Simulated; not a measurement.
# CrTe4Au: which magnetic order is lowest

Wanted: the moments of CrTe4Au and the energy of each order that was tried.

Program: an electronic-structure code. Level of theory: PBE with U = 3.5 eV on Cr d; plane-wave spin-polarised DFT, collinear, PAW, self-consistent single point; PAW set soft_1. Results are calculated unless marked as measured.

## (1) Starting point

It takes space group P2/m (No. 10, monoclinic). The conventional cell has a = 5.608 Å, b = 4.042 Å, c = 7.573 Å, α = 90.00°, β = 91.10°, γ = 90.00°. Nearest to Cr lie 6 Te at 2.75 to 2.77 Å. Te has 2 Au at 2.69 Å and 1 Cr at 2.75 Å nearest. Nearest to Te lie 2 Cr at 2.77 Å and 1 Te at 2.85 Å and 1 Au at 3.32 Å. Au has 6 Te at 2.69 to 3.32 Å nearest. Farther neighbours and most contacts between anions are not listed.

Coordinates:

```cif
data_structure
_symmetry_space_group_name_H-M 'P2/m'
_symmetry_Int_Tables_number 10
_cell_length_a 5.6079
_cell_length_b 4.0416
_cell_length_c 7.5731
_cell_angle_alpha 90.000
_cell_angle_beta 91.096
_cell_angle_gamma 90.000
_cell_volume 171.61
loop_
_atom_site_label
_atom_site_type_symbol
_atom_site_symmetry_multiplicity
_atom_site_Wyckoff_symbol
_atom_site_fract_x
_atom_site_fract_y
_atom_site_fract_z
_atom_site_occupancy
Cr1 Cr 1 f 0.00000 0.50000 0.50000 1
Te1 Te 2 n 0.78514 0.50000 0.17000 1
Te2 Te 2 m 0.70269 0.00000 0.61606 1
Au1 Au 1 a 0.00000 0.00000 0.00000 1
```

## (2) Run 1 (ferro +)

The first start has every moment pointing the same way.

input.yaml

```yaml
crystal:
  lattice:
    - [5.6078991734, 0.0, 0.0]
    - [0.0, 4.04164281, 0.0]
    - [-0.1448778543, 0.0, 7.5716833563]
  atoms:
    - { symbol: Cr, position: [0.0, 0.5, 0.5], spin: 3.0 }
    - { symbol: Te, position: [0.78514469, 0.5, 0.16999537] }
    - { symbol: Te, position: [0.70268527, 0.0, 0.61605974] }
    - { symbol: Te, position: [0.21485531, 0.5, 0.83000463] }
    - { symbol: Te, position: [0.29731473, 0.0, 0.38394026] }
    - { symbol: Au, position: [0.0, 0.0, 0.0] }
magnetization:
  spin_polarized: true
kpoints:
  mp_grid: { grid: [6, 6, 6] }
hamiltonian:
  xc: pbe
  hubbard:
    sites: [{ species: Cr, l: d, u_eff: 3.5 }]
    projectors: ortho-atomic
  pseudopotentials: { kind: paw, paw: { folder: soft_1 } }
scf:
  occupations: { method: fermi_dirac, width: 0.05 }
checkpoint:
  write: ground.run
  compress: false
  write_wavefunctions: false
  write_every: 100000
```

On the command line:

```
$ dft run input.yaml --threads 4 --pin off --max-ram 15360MiB --backend cpu --events-out ev --progress --plain --runs-dir out
```

Numbers of over 12 decimals in the logs are rounded to 6 here.

Output:

```text
Engine: dft, aarch64-unknown-linux-gnu
Pseudopotentials: kind: paw
Pseudopotential: Cr, paw, valence charge 14, recommended cutoff 420 eV (normal), soft_1/Cr.paw
Pseudopotential: Te, paw, valence charge 16, recommended cutoff 420 eV (normal), soft_1/Te.paw
Pseudopotential: Au, paw, valence charge 19, recommended cutoff 420 eV (normal), soft_1/Au.paw
Functional definition: PBE
  parameter kappa = 0.804
  parameter beta = 0.066725
  exchange = pbe_x(kappa = kappa, mu = beta*pi^2/3)
  correlation = pbe_c(beta = beta)
Crystal: 6 atoms, lattice volume = 171.613 Å³
Basis set: ecut = 420 eV, 3389 PW (Γ)
Bands: 60, of which v1, the nominal top of the filled ones, is band 49 counted from 1 (48 counted from 0)
Symmetry: 4 space group operations
Space group: P2/m (ITA 10), of the structure as read, at distance tolerance 5.6e-5 Å
Magnetic group: BNS 10.42 (UNI 49), of the structure as read, at distance tolerance 5.6e-5 Å
k-points: 80 of 216
Non-local potential: Cr, projectors of the file, l = 0: 3, l = 1: 2, l = 2: 3, l = 3: 1
Non-local potential: Te, projectors of the file, l = 0: 2, l = 1: 2, l = 2: 2, l = 3: 1
Non-local potential: Au, projectors of the file, l = 0: 3, l = 1: 2, l = 2: 2, l = 3: 1
PAW form: soft (Blöchl's): semilocal exchange-correlation on the pseudo side does not see the compensation charge
PAW one-centre angular grid: Cr, 590 points (default); XC on 64 Gauss nodes
PAW one-centre angular grid: Te, 590 points (default); XC on 64 Gauss nodes
PAW one-centre angular grid: Au, 590 points (default); XC on 64 Gauss nodes
Initial density: superposition of atomic densities (chi_scale 0.1, normalization cell, long waves kept (reshape's long-wave potential 0.33 eV rms))
Starting moments: Σ|m| = 3 μB on 1 of 6 sites
Initial wavefunctions: pseudopotential atomic-orbital guess
Functional: x = pbe(κ = 0.804, μ = 0.219515), c = pbe(β = 0.066725)
SCF iter   1: F=—  HF=-44464.026564 eV  |F-HF|=—  |Δ(HF+E_count)|=         —  Δρ=1.69e-1 (↑1.34e-1 ↓1.69e-1)  dr2=4.58e2  dr2_m=1.88e0  M=1.588 μB ∫|m|=2.161 μB  β_m=0.30  ethr=3.10e-3  ⟨swp⟩=8.8  Hψ=41537  notcnv=0  defer=77
preconditioner: auto → Kerker (q_TF=auto, 2.481 Å⁻¹)  [metal: Δε(μ)=0.002 eV  Ē_g=7.880 eV  σ=0.050 eV  W_gap=0.01  n_scr=42 (ndim 8)  ℏωp=18.1 eV  f_vac=0.039  D(μ)=7.80/eV (n_scr^D=72)]
spin=Collinear: Kerker preconditioning applied to the charge; magnetization (m = ρ↑ − ρ↓) channel mixes plain (no charge-response kernel on spin).
SCF iter   2: F=—  HF=-44452.698441 eV  |F-HF|=—  |Δ(HF+E_count)|=    1.13e1  Δρ=1.17e-1 (↑1.17e-1 ↓5.02e-2)  dr2=5.33e1  dr2_m=2.04e0  M=1.569 μB ∫|m|=2.115 μB  β_m=0.30  ethr=3.10e-3  ⟨swp⟩=5.1  Hψ=26160  notcnv=0  defer=384
SCF iter   3: F=—  HF=-44447.768344 eV  |F-HF|=—  |Δ(HF+E_count)|=    4.93e0  Δρ=3.25e-2 (↑2.24e-2 ↓3.25e-2)  dr2=4.13e0  dr2_m=7.11e-1  M=3.027 μB ∫|m|=3.836 μB  β_m=1.00  ethr=3.10e-3  ⟨swp⟩=3.9  Hψ=21949  notcnv=0  defer=510
SCF iter   4: F=—  HF=-44448.034518 eV  |F-HF|=—  |Δ(HF+E_count)|=   2.66e-1  Δρ=1.35e-2 (↑1.35e-2 ↓1.23e-2)  dr2=2.91e0  dr2_m=9.77e-2  M=3.121 μB ∫|m|=4.331 μB  β_m=1.00  ethr=3.10e-3  ⟨swp⟩=2.2  Hψ=15015  notcnv=0  defer=498
SCF iter   5: F=—  HF=-44447.893062 eV  |F-HF|=—  |Δ(HF+E_count)|=   1.41e-1  Δρ=7.59e-3 (↑7.59e-3 ↓4.95e-3)  dr2=8.91e-1  dr2_m=1.53e-2  M=3.101 μB ∫|m|=4.522 μB  β_m=0.30  ethr=2.99e-3  ⟨swp⟩=2.9  Hψ=19074  notcnv=0  defer=514
Mixer restart at iter 5: flushing history
spin-set hold released at iteration 5 (site moments contracting): the magnetisation degrees of freedom join the quasi-Newton model from the next iteration; the mixer history was flushed
SCF iter   6: F=—  HF=-44448.035753 eV  |F-HF|=—  |Δ(HF+E_count)|=   1.43e-1  Δρ=3.89e-3 (↑3.89e-3 ↓3.60e-3)  dr2=4.55e-1  dr2_m=5.24e-3  M=3.090 μB ∫|m|=4.541 μB  β_m=0.56  ethr=9.18e-4  ⟨swp⟩=2.3  Hψ=11413  notcnv=0  defer=503
SCF iter   7: F=—  HF=-44448.202185 eV  |F-HF|=—  |Δ(HF+E_count)|=   1.66e-1  Δρ=7.68e-3 (↑7.68e-3 ↓1.55e-3)  dr2=3.17e-1  dr2_m=2.25e-2  M=3.110 μB ∫|m|=4.705 μB  β_m=0.50  ethr=4.69e-4  ⟨swp⟩=2.8  Hψ=12215  notcnv=0  defer=502
SCF iter   8: F=—  HF=-44448.179647 eV  |F-HF|=—  |Δ(HF+E_count)|=   2.25e-2  Δρ=1.43e-3 (↑1.39e-3 ↓1.43e-3)  dr2=7.19e-2  dr2_m=1.10e-3  M=3.089 μB ∫|m|=4.703 μB  β_m=0.66  ethr=3.27e-4  ⟨swp⟩=2.8  Hψ=12387  notcnv=0  defer=483
SCF iter   9: F=—  HF=-44448.172208 eV  |F-HF|=—  |Δ(HF+E_count)|=   7.44e-3  Δρ=7.77e-4 (↑7.77e-4 ↓6.60e-4)  dr2=2.21e-2  dr2_m=1.06e-4  M=3.088 μB ∫|m|=4.734 μB  β_m=0.83  ethr=7.42e-5  ⟨swp⟩=2.1  Hψ=10978  notcnv=0  defer=482
[...]
SCF 1 converged in 17 iterations: F = -44448.171275 eV  dr2 = 8.31e-9
  greatest PAW one-centre occupation: 1.000 electrons in one spin orbital (limit 2), on the Au atom at site 5 (counted from 0), in its partial waves of l = 0
Symmetry: 2 space group operations
k-points: 112 of 216
Initial density: read from a saved state, or passed on in memory by an earlier SCF of this step, an earlier step, the calling program or the single point that the run made first
Starting moments: Σ|m| = 3 μB on 1 of 6 sites; this step starts from the density that it was given
[...]
preconditioner: auto → Kerker (q_TF=auto, 2.481 Å⁻¹)  [metal: Δε(μ)=0.017 eV  Ē_g=8.740 eV  σ=0.050 eV  W_gap=0.09  n_scr=42 (ndim 8)  ℏωp=18.1 eV  f_vac=0.052  D(μ)=1.08/eV (n_scr^D=2)]
spin=Collinear: Kerker preconditioning applied to the charge; magnetization (m = ρ↑ − ρ↓) channel mixes plain (no charge-response kernel on spin).
[...]
SCF iter   4: F=—  HF=-44448.171277 eV  |F-HF|=—  |Δ(HF+E_count)|=   1.21e-4  Δρ=4.48e-5 (↑4.48e-5 ↓4.46e-5)  dr2=1.88e-5  dr2_m=2.67e-7  M=3.085 μB ∫|m|=4.737 μB  ethr=1.03e-6  ⟨swp⟩=1.0  Hψ=27863  notcnv=0
SCF iter   5: F=—  HF=-44448.171275 eV  |F-HF|=—  |Δ(HF+E_count)|=   1.85e-6  Δρ=2.69e-6 (↑2.69e-6 ↓1.71e-6)  dr2=4.33e-8  dr2_m=3.21e-9  M=3.084 μB ∫|m|=4.735 μB  ethr=1.03e-10  ⟨swp⟩=3.0  Hψ=41885  notcnv=0
SCF iter   6: F=-44448.171275 eV  HF=-44448.171275 eV  |F-HF|=1.92e-9  |Δ(HF+E_count)|=   5.53e-9  Δρ=6.73e-7 (↑6.73e-7 ↓3.58e-7)  dr2=2.02e-9  dr2_m=7.53e-11  M=3.084 μB ∫|m|=4.735 μB  ethr=4.46e-11  ⟨swp⟩=1.0  Hψ=38364  notcnv=0
SCF iter   7: F=-44448.171275 eV  HF=-44448.171275 eV  |F-HF|=1.93e-9  |Δ(HF+E_count)|=  7.28e-12  Δρ=6.68e-7 (↑6.68e-7 ↓3.59e-7)  dr2=2.03e-9  dr2_m=7.32e-11  M=3.084 μB ∫|m|=4.735 μB  ethr=2.08e-12  ⟨swp⟩=1.6  Hψ=41328  notcnv=0
SCF 2 converged in 7 iterations: F = -44448.171275 eV  dr2 = 2.03e-9
SCF iter   1: F=—  HF=-44447.624705 eV  |F-HF|=—  |Δ(HF+E_count)|=         —  Δρ=1.48e-2 (↑1.48e-2 ↓1.14e-4)  dr2=4.04e-1  dr2_m=8.58e-2  M=3.108 μB ∫|m|=4.335 μB  ethr=1.03e-6  ⟨swp⟩=1.0  Hψ=72443  notcnv=0
preconditioner: auto → Kerker (q_TF=auto, 2.481 Å⁻¹)  [metal: Δε(μ)=0.010 eV  Ē_g=8.740 eV  σ=0.050 eV  W_gap=0.05  n_scr=42 (ndim 8)  ℏωp=18.1 eV  f_vac=0.052  D(μ)=0.88/eV (n_scr^D=2)]
spin=Collinear: Kerker preconditioning applied to the charge; magnetization (m = ρ↑ − ρ↓) channel mixes plain (no charge-response kernel on spin).
SCF iter   2: F=—  HF=-44448.175024 eV  |F-HF|=—  |Δ(HF+E_count)|=         —  Δρ=1.92e-3 (↑1.92e-3 ↓1.07e-3)  dr2=3.13e-2  dr2_m=4.02e-4  M=3.096 μB ∫|m|=4.792 μB  ethr=1.03e-6  ⟨swp⟩=1.1  Hψ=38349  notcnv=0
SCF iter   3: F=—  HF=-44448.171332 eV  |F-HF|=—  |Δ(HF+E_count)|=   3.69e-3  Δρ=2.71e-4 (↑2.71e-4 ↓1.77e-4)  dr2=6.58e-4  dr2_m=3.85e-5  M=3.084 μB ∫|m|=4.744 μB  ethr=1.03e-6  ⟨swp⟩=1.0  Hψ=23533  notcnv=0
SCF iter   4: F=—  HF=-44448.171275 eV  |F-HF|=—  |Δ(HF+E_count)|=   5.64e-5  Δρ=2.43e-5 (↑2.43e-5 ↓2.33e-5)  dr2=4.41e-6  dr2_m=1.17e-7  M=3.085 μB ∫|m|=4.736 μB  ethr=6.78e-7  ⟨swp⟩=1.0  Hψ=19848  notcnv=0
SCF iter   5: F=-44448.171275 eV  HF=-44448.171275 eV  |F-HF|=7.63e-9  |Δ(HF+E_count)|=   3.83e-7  Δρ=1.34e-6 (↑1.34e-6 ↓1.21e-6)  dr2=1.11e-8  dr2_m=8.65e-10  M=3.084 μB ∫|m|=4.735 μB  ethr=1.03e-10  ⟨swp⟩=2.9  Hψ=28318  notcnv=0
SCF iter   6: F=-44448.171275 eV  HF=-44448.171275 eV  |F-HF|=7.74e-9  |Δ(HF+E_count)|=  1.46e-10  Δρ=1.35e-6 (↑1.35e-6 ↓1.23e-6)  dr2=1.14e-8  dr2_m=8.96e-10  M=3.084 μB ∫|m|=4.735 μB  ethr=1.15e-11  ⟨swp⟩=1.0  Hψ=35176  notcnv=0
SCF 3 converged in 6 iterations: F = -44448.171275 eV  dr2 = 1.14e-8
an SCF from another whole filling of 1 corrected shell (1 electron), with 2 of the crystal's symmetry operations given up (112 k-points in place of 80), reached no lower state that the run goes on to. This is no proof of a minimum. Whole fillings of corrected shells: 2 of 2 tried, 0 with no close
SCF converged after 17 iterations
Magnetization: 3.0844 μB (50.0422 up, 46.9578 down)
Absolute magnetization: 4.7344 μB (∫|ρ↑−ρ↓|, with the PAW one-centre terms)
Spin contamination: 0.5661 ħ² per cell (⟨S²⟩ above its minimum at these occupations)
Per-site moments (μB) at R_I (Å): [(3.515516, 1.135858), (-0.076624, 1.110858), (-0.158900, 1.144063), (-0.076624, 1.110858), (-0.158900, 1.144063), (0.00210287, 1.110858)]
Free energy (F): -44448.171275 eV
Harris-Foulkes:  -44448.171275 eV  (|F-HF|=1.92e-9)
Internal energy: -44448.162640 eV  (E = F + TS)
E sigma→0 (E₀):  -44448.166957 eV
Entropy (-TS):   -0.008635 eV (-1.439 meV/atom)
Fermi energy:    10.004958 eV
--- Per-component energies (eV) ---
  E_band       = -1661.857990
  E_kinetic    = 1565.880646
  E_local      = -11301.118234  (includes V_loc(G=0)·N_el)
  E_nonlocal   = 408.505255
  E_hartree    = 5369.776636
  E_xc         = -818.873789
  E_vxc        = -813.572084  (∫ρ·V_xc dr)
  E_hubbard    = 1.547828  (on-site DFT+U / exact-exchange correction)
  E_vhub       = -5.497362  (the Hubbard potential's part of the band-sum identity)
  E_paw        = -29639.134373  (= ΣΔE_a)
  E_vpaw       = -2255.610487  (= ΣTr[D̂ρ^β])
  E_aug_tail   = 0.002829  (compensation charges beyond the density's cutoff)
  E_ewald      = -10034.749439
  E_smearing   = -0.008635  (= −TS)
  E_closure    = -0.000000  (closes the sum)
  Σ components = -44448.171275   (vs F -44448.171275, Δ=0.00e0)
Occupation matrices written to <dir>
```

Wall time 6.5 min (4 threads of Arm Neoverse V2, shared host); peak memory 5.2 GiB.

In the SCF lines HF is the Harris–Foulkes energy and dr2 the Hartree energy of the density residual, in eV; the loop may stop once dr2 is under the threshold and the program's other checks hold. Hψ counts applications of the Hamiltonian.

Site moment by atom:

| atom | site moment (μB) |
| --- | --- |
| Cr1 | 3.52 |
| Te2 | -0.08 |
| Te3 | -0.16 |
| Te4 | -0.08 |
| Te5 | -0.16 |
| Au6 | 0.00 |

The run ends ferromagnetic, with moments up to 3.52 μB.

## (3) Start 2: antiferro q=(1/2,0,0) +−

Wavevectors q are in fractions of the reciprocal vectors of the first cell as typed.

Opposed moments come next; the k mesh has the same density, so that energies compare.

To compare like with like, the orbital state of the lowest run so far is carried over.

This order needs a doubled cell of 12 atoms.

input.yaml

```yaml
crystal:
  lattice:
    - [11.2157983468, 0.0, 0.0]
    - [0.0, 4.04164281, 0.0]
    - [-0.1448778543, 0.0, 7.5716833563]
  atoms:
    - { symbol: Cr, position: [0.0, 0.5, 0.5], spin: 3.0 }
    - { symbol: Cr, position: [0.5, 0.5, 0.5], spin: -3.0 }
    - { symbol: Te, position: [0.392572345, 0.5, 0.16999537] }
    - { symbol: Te, position: [0.892572345, 0.5, 0.16999537] }
    - { symbol: Te, position: [0.351342635, 0.0, 0.61605974] }
    - { symbol: Te, position: [0.851342635, 0.0, 0.61605974] }
    - { symbol: Te, position: [0.107427655, 0.5, 0.83000463] }
    - { symbol: Te, position: [0.607427655, 0.5, 0.83000463] }
    - { symbol: Te, position: [0.148657365, 0.0, 0.38394026] }
    - { symbol: Te, position: [0.648657365, 0.0, 0.38394026] }
    - { symbol: Au, position: [0.0, 0.0, 0.0] }
    - { symbol: Au, position: [0.5, 0.0, 0.0] }
magnetization:
  spin_polarized: true
kpoints:
  mp_grid: { grid: [3, 6, 6] }
hamiltonian:
  xc: pbe
  hubbard:
    occupation_matrices:
      a0_more:
        matrix:
          - [0.8253, 0.1355, 0.0, -0.0219, 0.0]
          - [0.1355, 0.8702, 0.0, 0.0235, 0.0]
          - [0.0, 0.0, 0.9434, 0.0, -0.0883]
          - [-0.0219, 0.0235, 0.0, 0.9809, 0.0]
          - [0.0, 0.0, -0.0883, 0.0, 0.7687]
      a0_less:
        matrix:
          - [0.1412, -0.0832, 0.0, 0.021, 0.0]
          - [-0.0832, 0.1038, 0.0, -0.0079, 0.0]
          - [0.0, 0.0, 0.0577, 0.0, 0.0617]
          - [0.021, -0.0079, 0.0, 0.0405, 0.0]
          - [0.0, 0.0, 0.0617, 0.0, 0.1787]
    sites:
      - { site: 0, l: d, u_eff: 3.5, starting_ns: [{ spin: up, occupation_matrix: a0_more }, { spin: down, occupation_matrix: a0_less }] }
      - { site: 1, l: d, u_eff: 3.5, starting_ns: [{ spin: up, occupation_matrix: a0_less }, { spin: down, occupation_matrix: a0_more }] }
    projectors: ortho-atomic
  pseudopotentials: { kind: paw, paw: { folder: soft_1 } }
scf:
  occupations: { method: fermi_dirac, width: 0.05 }
  lower_state_search: "off"
checkpoint:
  write: ground.run
  compress: false
  write_wavefunctions: false
  write_every: 100000
output:
  write_density: true
  write_potential: true
  elf: true
  volumetric_format: npy
```

Output:

```text
[...]
Crystal: 12 atoms, lattice volume = 343.226 Å³
Basis set: ecut = 420 eV, 6747 PW (Γ)
Bands: 120, of which v1, the nominal top of the filled ones, is band 97 counted from 1 (96 counted from 0)
Symmetry: 4 space group operations
[...]
k-points: 40 of 108
[...]
Starting moments: Σ|m| = 6 μB on 2 of 12 sites
Starting magnetic order: antiferromagnet; a translation exchanges its spin sublattices: spin-degenerate at every k-point
[...]
the translation (0.5, 0, 0) carries every atom to within crystal.symmetry.tolerance of an atom of its element with the starting moment reversed, but both spin channels are solved: the dense FFT box has an odd point count along it
SCF iter   1: F=—  HF=-88925.710645 eV  |F-HF|=—  |Δ(HF+E_count)|=         —  Δρ=1.41e-1 (↑1.41e-1 ↓1.41e-1)  dr2=8.10e2  dr2_m=2.12e0  M=0.000 μB ∫|m|=5.256 μB  β_m=0.30  ethr=3.10e-3  ⟨swp⟩=7.2  Hψ=39282  notcnv=0  defer=330
[...]
SCF iter  18: F=-88896.447349 eV  HF=-88896.447349 eV  |F-HF|=3.35e-9  |Δ(HF+E_count)|=  6.98e-10  Δρ=1.07e-6 (↑1.07e-6 ↓1.01e-6)  dr2=1.40e-8  dr2_m=1.15e-9  M=0.000 μB ∫|m|=9.633 μB  ethr=3.27e-11  ⟨swp⟩=1.0  Hψ=25947  notcnv=0
SCF 1 converged in 18 iterations: F = -88896.447349 eV  dr2 = 1.40e-8
[...]
SCF converged after 18 iterations
an eigenvalue changed by more than its tolerance at an iteration that met the thresholds in force, so the SCF went on 1 time: the last check found none over its tolerance
Magnetization: 0.0000 μB (97.0000 up, 97.0000 down)
Absolute magnetization: 9.6387 μB (∫|ρ↑−ρ↓|, with the PAW one-centre terms)
[...]
Per-site moments (μB) at R_I (Å): [(3.554940, 1.135858), (-3.554940, 1.135858), (0.070956, 1.110858), (-0.070956, 1.110858), (0.169343, 1.144063), (-0.169343, 1.144063), (-0.070956, 1.110858), (0.070956, 1.110858), (-0.169343, 1.144063), (0.169343, 1.144063), (-0.00227759, 1.110858), (0.00227763, 1.110858)]
Free energy (F): -88896.447349 eV
[...]
Internal energy: -88896.430410 eV  (E = F + TS)
E sigma→0 (E₀):  -88896.438879 eV
Entropy (-TS):   -0.016939 eV (-1.412 meV/atom)
Fermi energy:    10.070017 eV
[...]
--- Specified on-site occupations, and those of the state reported ---
  electrons in the specified blocks: 9.8208 specified, 9.8147 found
  site 1 (l=d) ↓: largest change of an orbital's occupation 0.0139; electrons 4.3885 specified, 4.4047 found; spectral distance 0.0143
  site 0 (l=d) ↑: largest change of an orbital's occupation 0.0139; electrons 4.3885 specified, 4.4047 found; spectral distance 0.0143
[...]
--- Band table (eV; the first three rows and the last of 80) ---
  k-point 0 ↑: bands = [... 93 lower, 9.3849, 9.7955, 9.8998, 10.0465, 10.7788, 11.0368, 11.4684, 11.6362, ... 19 higher]
  k-point 1 ↑: bands = [... 93 lower, 9.2349, 9.7477, 9.7577, 9.9975, 10.8378, 10.8973, 11.4649, 11.5770, ... 19 higher]
  k-point 2 ↑: bands = [... 93 lower, 9.2135, 9.4652, 9.6255, 10.1467, 10.5818, 11.0710, 11.3269, 11.4287, ... 19 higher]
  k-point 39 ↓: bands = [... 93 lower, 8.2482, 8.6624, 8.9905, 9.0503, 10.3661, 10.4560, 10.8747, 10.9072, ... 19 higher]
Occupation matrices written to <dir>
```

The job ended after 1.8 min (4 threads; peak memory 3 GiB; 7 min of CPU time).

Site moment by atom:

| atom | site moment (μB) |
| --- | --- |
| Cr1 | 3.55 |
| Cr2 | -3.55 |
| Te3 | 0.07 |
| Te4 | -0.07 |
| Te5 | 0.17 |
| Te6 | -0.17 |
| Te7 | -0.07 |
| Te8 | 0.07 |
| Te9 | -0.17 |
| Te10 | 0.17 |
| Au11 | 0.00 |
| Au12 | 0.00 |

The run ends antiferromagnetic, with moments up to 3.55 μB, 8.73 meV an atom below the first run in free energy.

[end of part 1 of 2]

[Logs and program files are shortened in this print: banners, set-up blocks, solver, clock and traceback lines can be left out without a mark of their own.]

[Logs are printed without paths, hosts, clocks, repeated set-up lines and the standing remarks that a program may print on its own settings, such as how far it seeks lower states.]

[Hosts, paths, dates, database ids (printed as entryN), source tags and the programs' standing remarks are cut or masked in the printed files.]

[Where a cell is said to come from a database of computed structures, the database is the Materials Project.]
